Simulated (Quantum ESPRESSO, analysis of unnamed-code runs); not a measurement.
## Vibrations at O_P in AlP (F-43m) from displaced atoms (Quantum ESPRESSO)

Aim: the highest vibrational modes at O_P in AlP (F-43m), charge 0, from forces under small displacements. Model: a cell of 32 host atoms with 1 P taken out and 1 O put in.

Method: Quantum ESPRESSO plane-wave DFT, PBE, GBRV 1.5 PBE potentials; relaxation and finite-displacement force constants of a defect supercell, in Quantum ESPRESSO 7.5.

## 1. Set-up

The cell holds 32 atoms: 16 Al, 15 P and 1 O. Its edges and angles: a = 9.536 Å, b = 9.536 Å, c = 9.536 Å, α = 109.5°, β = 109.5°, γ = 109.5°. It derives from AlP. Nearest the centre at fractional (0.250, 0.500, 0.500): O23 at 0.15 Å, Al3 at 2.31 Å, Al7 at 2.34 Å, Al12 at 2.43 Å, Al6 at 2.43 Å, P17 at 3.88 Å, P24 at 3.88 Å, P19 at 3.88 Å.

The host's cell was relaxed beforehand at this level; the supercell's shortest repeat is 9.5 Å, and it is sampled at the zone centre.

## 2. Relaxation

Harmonic modes want a structure without forces; the start is slightly displaced and has no symmetry.

pw.in reads:

```
&CONTROL
  calculation = 'relax'
  prefix = 'pwscf'
  outdir = './tmp'
  pseudo_dir = './pseudo'
  tprnfor = .true.
  disk_io = 'low'
  nstep = 90
  forc_conv_thr = 0.00047
  etot_conv_thr = 0.0001
/
&SYSTEM
  ibrav = 0
  nat = 32
  ntyp = 3
  ecutwfc = 45
  ecutrho = 360
  nbnd = 73
  occupations = 'smearing'
  smearing = 'fd'
  degauss = 0.00073499
  nspin = 2
  starting_magnetization(1) = 0.1667
  starting_magnetization(2) = 0.1
  starting_magnetization(3) = 0.0833
  tot_magnetization = 1
  nosym = .true.
/
&ELECTRONS
  conv_thr = 3d-08
  electron_maxstep = 100
  mixing_beta = 0.3
/
&IONS
  ion_dynamics = 'bfgs'
/
ATOMIC_SPECIES
Al    26.9815 al_pbe_v1.uspp.F.UPF
P     30.9738 p_pbe_v1.5.uspp.F.UPF
O     15.9990 o_pbe_v1.2.uspp.F.UPF
CELL_PARAMETERS angstrom
  -5.5057480874    5.5057480874   -5.5057480874
   5.5057480874    5.5057480874    5.5057480874
   5.5057480874   -5.5057480874   -5.5057480874
ATOMIC_POSITIONS crystal
Al     0.0007803890    0.0004086307    0.0003751098
Al     0.0007314752    0.2481674662    0.7501376580
Al     0.0124807410    0.5095379331    0.5037620918
Al     0.0001811130    0.7498220503    0.2486686252
Al     0.2487723518   -0.0011238988    0.7501834438
Al     0.2439613193    0.2455802236    0.5078526043
Al     0.2537610509    0.4782675277    0.2495948255
Al     0.2479039485    0.7479532242   -0.0006897639
Al     0.5031737223   -0.0000411114    0.5036418904
Al     0.4997795805    0.2492001171    0.2491118348
Al     0.5006821495    0.4972648280   -0.0007514193
Al     0.5127260179    0.7517168061    0.7499911282
Al     0.7519997150    0.0011604256    0.2507506864
Al     0.7500635913    0.2499983138   -0.0002390462
Al     0.7482527127    0.4984349326    0.7464802069
Al     0.7510080764    0.7490631219    0.4977298743
P      0.0016866330    0.0018511737    0.2480878210
P     -0.0006840669    0.2484678204   -0.0024192605
P      0.0010208798    0.5006731076    0.7498334493
P      0.0028799695    0.7528685069    0.5018293288
P      0.2491955099   -0.0003544055    0.0001033513
P      0.2494781287    0.2475936565    0.7486500492
O      0.2668148117    0.5139217177    0.5151361697
P      0.2535953196    0.7497987481    0.2516316276
P      0.4981551527   -0.0007634614    0.7476567424
P      0.5000563445    0.2504933805    0.5014411935
P      0.5026584321    0.5017345518    0.2502422417
P      0.5006448163    0.7500666240   -0.0002491622
P      0.7484980983   -0.0017863395    0.4997469516
P      0.7506988686    0.2509842621    0.2485061026
P      0.7513734517    0.5008775884    0.0004300859
P      0.7491979538    0.7514258645    0.7506385290
K_POINTS gamma
```

Launch:

```sh
> OMP_NUM_THREADS=1 mpirun -n 4 pw.x -in pw.in > pw.out
```

Log:

```text
[shortened: banners, details of potentials and solvers, and blank lines are left out]
     gamma-point specific algorithms are used
     bravais-lattice index     =            0
     lattice parameter (alat)  =      18.0209  a.u.
     unit-cell volume          =    4505.1121 (a.u.)^3
     number of atoms/cell      =           32
     number of atomic types    =            3
     number of electrons       =       129.00 (up:  65.00, down:  64.00)
     number of Kohn-Sham states=           73
     kinetic-energy cutoff     =      45.0000  Ry
     charge density cutoff     =     360.0000  Ry
     scf convergence threshold =      3.0E-08
     mixing beta               =       0.3000
     number of iterations used =            8  plain     mixing
     energy convergence thresh.=      1.0E-04
     force convergence thresh. =      4.7E-04
     Exchange-correlation= SLA  PW   PBE  PBE
                           (   1   4   3   4   0   0   0)
     nstep                     =           90
     crystal axes: (cart. coord. in units of alat)
               a(1) = (  -0.577350   0.577350  -0.577350 )
               a(2) = (   0.577350   0.577350   0.577350 )
               a(3) = (   0.577350  -0.577350  -0.577350 )
     PseudoPot. # 1 for Al read from file:
     al_pbe_v1.uspp.F.UPF
     Pseudo is Ultrasoft + core correction, Zval =  3.0
[...]
PseudoPot. # 2 for P  read from file:
     p_pbe_v1.5.uspp.F.UPF
     Pseudo is Ultrasoft + core correction, Zval =  5.0
[...]
PseudoPot. # 3 for O  read from file:
     o_pbe_v1.2.uspp.F.UPF
     Pseudo is Ultrasoft + core correction, Zval =  6.0
[...]
atomic species   valence    mass     pseudopotential
     Al                3.00    26.98150     Al( 1.00)
     P                 5.00    30.97380     P ( 1.00)
     O                 6.00    15.99900     O ( 1.00)
     Starting magnetic structure
     atomic species   magnetization
     Al              0.167
     P               0.100
     O               0.083
     No symmetry found
     site n.     atom                  positions (alat units)
         1        Al     tau(   1) = (   0.0000019   0.0004699  -0.0004312  )
         2        Al     tau(   2) = (   0.5759494  -0.2893903  -0.2902349  )
         3        Al     tau(   3) = (   0.5778233   0.0105404  -0.0038711  )
         4        Al     tau(   4) = (   0.5763743   0.2894456   0.2892365  )
[...]
number of k points=     1  Fermi-Dirac smearing, width (Ry)=  0.0007
                       cart. coord. in units 2pi/alat
        k(    1) = (   0.0000000   0.0000000   0.0000000), wk =   1.0000000
     Dense  grid:   259846 G-vectors     FFT dimensions: ( 120, 120, 120)
     Smooth grid:    92053 G-vectors     FFT dimensions: (  80,  80,  80)
     Generating pointlists ...
     new r_m :   0.0975 (alat units)  1.7570 (a.u.) for type    1
     new r_m :   0.0975 (alat units)  1.7570 (a.u.) for type    2
     new r_m :   0.0989 (alat units)  1.7819 (a.u.) for type    3
     starting charge     128.9582, renormalised to     129.0000
     Self-consistent Calculation
     iteration #  1     ecut=    45.00 Ry     beta= 0.30
     total energy              =    -373.30600350 Ry
     estimated scf accuracy    <       2.09641796 Ry
     total magnetization       =     1.00 Bohr mag/cell
     absolute magnetization    =     1.09 Bohr mag/cell
     iteration #  2     ecut=    45.00 Ry     beta= 0.30
     total energy              =    -373.46774815 Ry
     estimated scf accuracy    <       0.51146130 Ry
     total magnetization       =     1.00 Bohr mag/cell
[...]
[... 470 further cycles ...]
[...]
iteration #  5     ecut=    45.00 Ry     beta= 0.30
     total energy              =    -373.65370850 Ry
     estimated scf accuracy    <          1.6E-09 Ry
     total magnetization       =     1.00 Bohr mag/cell
     absolute magnetization    =     1.18 Bohr mag/cell
     iteration #  6     ecut=    45.00 Ry     beta= 0.30
     Magnetic moment per site  (integrated on atomic sphere of radius R)
     atom   1 (R=0.084)  charge=  0.4457  magn=  0.0020
     atom   2 (R=0.084)  charge=  0.4457  magn=  0.0020
     atom   3 (R=0.084)  charge=  0.4313  magn=  0.0096
     atom   4 (R=0.084)  charge=  0.4537  magn=  0.0021
[...]
End of self-consistent calculation
 ------ SPIN UP ------------
          k = 0.0000 0.0000 0.0000 ( 11440 PWs)   bands (ev):
   -14.1111  -6.5841  -5.2910  -5.2890  -5.2685  -5.1742  -5.1661  -5.1648
    -5.1232  -5.1209  -5.0627  -5.0617  -5.0371  -4.5236  -4.4120  -4.4118
    -1.3152  -1.3118  -0.5468  -0.3472  -0.3470  -0.2819   0.3033   0.3434
     0.3990   0.4001   0.4306   0.4318   0.4650   0.4836   0.4839   0.9170
[...]
8.1225
 ------ SPIN DOWN ----------
          k = 0.0000 0.0000 0.0000 ( 11440 PWs)   bands (ev):
   -14.0608  -6.5650  -5.2799  -5.2779  -5.2463  -5.1652  -5.1525  -5.1511
    -5.1154  -5.1131  -5.0494  -5.0484  -5.0274  -4.5079  -4.4061  -4.4059
    -1.2499  -1.2468  -0.4871  -0.3283  -0.3282  -0.2168   0.3592   0.3661
     0.4210   0.4221   0.4530   0.4543   0.5111   0.5114   0.5540   0.9800
[...]
8.1537
     the spin up/dw Fermi energies are     5.7967    5.4456 ev
!    total energy              =    -373.65370850 Ry
     estimated scf accuracy    <          3.0E-10 Ry
     smearing contrib. (-TS)   =      -0.00000000 Ry
     internal energy E=F+TS    =    -373.65370850 Ry
     The total energy is F=E-TS. E is the sum of the following terms:
     one-electron contribution =      24.82535663 Ry
     hartree contribution      =      45.17282573 Ry
     xc contribution           =    -164.70921945 Ry
     ewald contribution        =    -278.94267141 Ry
     total magnetization       =     1.00 Bohr mag/cell
     absolute magnetization    =     1.18 Bohr mag/cell
     convergence has been achieved in   6 iterations
     Forces acting on atoms (cartesian axes, Ry/au):
     atom    1 type  1   force =     0.00009168    0.00016446    0.00015039
     atom    2 type  1   force =     0.00002189   -0.00003905   -0.00008930
     atom    3 type  1   force =     0.00000072   -0.00000875   -0.00024432
     atom    4 type  1   force =    -0.00007624    0.00003536   -0.00001122
[...]
Total force =     0.001490     Total SCF correction =     0.000028
     Energy error            =      4.5E-06 Ry
     Gradient error          =      4.9E-04 Ry/Bohr
     number of scf cycles    =  53
     number of bfgs steps    =  52
     energy             old  =    -373.6537039989 Ry
     energy             new  =    -373.6537085001 Ry
     CASE: energy            _new < energy            _old
     new trust radius        =       0.0026215787 bohr
     new conv_thr            =       0.0000000003 Ry
ATOMIC_POSITIONS (crystal)
Al              -0.0042853145       -0.0026255211       -0.0042596426
Al               0.0027304667        0.2535043284        0.7564020788
Al               0.0363310476        0.5109539953        0.5003091022
Al               0.0008603266        0.7473298025        0.2497202786
[...]
Generating pointlists ...
     Self-consistent Calculation
     iteration #  1     ecut=    45.00 Ry     beta= 0.30
     total energy              =    -373.65371229 Ry
     estimated scf accuracy    <       0.00000110 Ry
     total magnetization       =     1.00 Bohr mag/cell
     absolute magnetization    =     1.18 Bohr mag/cell
     iteration #  2     ecut=    45.00 Ry     beta= 0.30
     total energy              =    -373.65371232 Ry
     estimated scf accuracy    <       0.00000035 Ry
     total magnetization       =     1.00 Bohr mag/cell
[...]
iteration #  5     ecut=    45.00 Ry     beta= 0.30
     total energy              =    -373.65371242 Ry
     estimated scf accuracy    <          1.1E-09 Ry
     total magnetization       =     1.00 Bohr mag/cell
     absolute magnetization    =     1.18 Bohr mag/cell
     iteration #  6     ecut=    45.00 Ry     beta= 0.30
     Magnetic moment per site  (integrated on atomic sphere of radius R)
     atom   1 (R=0.084)  charge=  0.4457  magn=  0.0020
     atom   2 (R=0.084)  charge=  0.4457  magn=  0.0020
     atom   3 (R=0.084)  charge=  0.4313  magn=  0.0096
     atom   4 (R=0.084)  charge=  0.4538  magn=  0.0021
[...]
End of self-consistent calculation
 ------ SPIN UP ------------
          k = 0.0000 0.0000 0.0000 ( 11440 PWs)   bands (ev):
   -14.1102  -6.5842  -5.2909  -5.2890  -5.2687  -5.1745  -5.1664  -5.1647
    -5.1230  -5.1217  -5.0623  -5.0617  -5.0375  -4.5234  -4.4122  -4.4119
    -1.3148  -1.3108  -0.5469  -0.3471  -0.3469  -0.2819   0.3029   0.3435
     0.3992   0.3999   0.4307   0.4315   0.4655   0.4833   0.4836   0.9175
[...]
8.1226
 ------ SPIN DOWN ----------
          k = 0.0000 0.0000 0.0000 ( 11440 PWs)   bands (ev):
   -14.0601  -6.5651  -5.2798  -5.2779  -5.2465  -5.1655  -5.1529  -5.1511
    -5.1152  -5.1139  -5.0490  -5.0484  -5.0278  -4.5078  -4.4064  -4.4061
    -1.2496  -1.2459  -0.4874  -0.3282  -0.3280  -0.2169   0.3589   0.3662
     0.4211   0.4219   0.4532   0.4540   0.5109   0.5112   0.5543   0.9804
[...]
8.1539
     the spin up/dw Fermi energies are     5.7969    5.4459 ev
!    total energy              =    -373.65371242 Ry
     estimated scf accuracy    <          2.2E-10 Ry
     smearing contrib. (-TS)   =      -0.00000000 Ry
     internal energy E=F+TS    =    -373.65371242 Ry
     The total energy is F=E-TS. E is the sum of the following terms:
     one-electron contribution =      24.82789773 Ry
     hartree contribution      =      45.17142033 Ry
     xc contribution           =    -164.70924210 Ry
     ewald contribution        =    -278.94378838 Ry
     total magnetization       =     1.00 Bohr mag/cell
     absolute magnetization    =     1.18 Bohr mag/cell
     convergence has been achieved in   6 iterations
     Forces acting on atoms (cartesian axes, Ry/au):
     atom    1 type  1   force =     0.00009414    0.00013675    0.00011512
     atom    2 type  1   force =    -0.00006870   -0.00007682   -0.00008537
     atom    3 type  1   force =     0.00002380    0.00009329   -0.00026498
     atom    4 type  1   force =    -0.00004724    0.00001864    0.00014899
[...]
Total force =     0.001309     Total SCF correction =     0.000027
     Energy error            =      3.9E-06 Ry
     Gradient error          =      4.4E-04 Ry/Bohr
     bfgs converged in  54 scf cycles and  53 bfgs steps
     (criteria: energy <  1.0E-04 Ry, force <  4.7E-04 Ry/Bohr)
     End of BFGS Geometry Optimization
     Final energy             =    -373.6537124205 Ry
Begin final coordinates
ATOMIC_POSITIONS (crystal)
Al              -0.0042853145       -0.0026255211       -0.0042596426
Al               0.0027304667        0.2535043284        0.7564020788
Al               0.0363310476        0.5109539953        0.5003091022
Al               0.0008603266        0.7473298025        0.2497202786
[...]
End final coordinates
   JOB DONE.
```

Run time: 24 min. Hardware: 4 MPI ranks of Arm Neoverse V2, shared host; peak memory 1.4 GiB; 1.6 h of CPU time.

(Part 1 of 2 ends here.)

[Logs are printed without paths, hosts, clocks, repeated set-up lines and the standing remarks that a program may print on its own settings, such as how far it seeks lower states.]

[Hosts, paths, dates, database ids (printed as entryN), source tags and the programs' standing remarks are cut or masked in the printed files.]
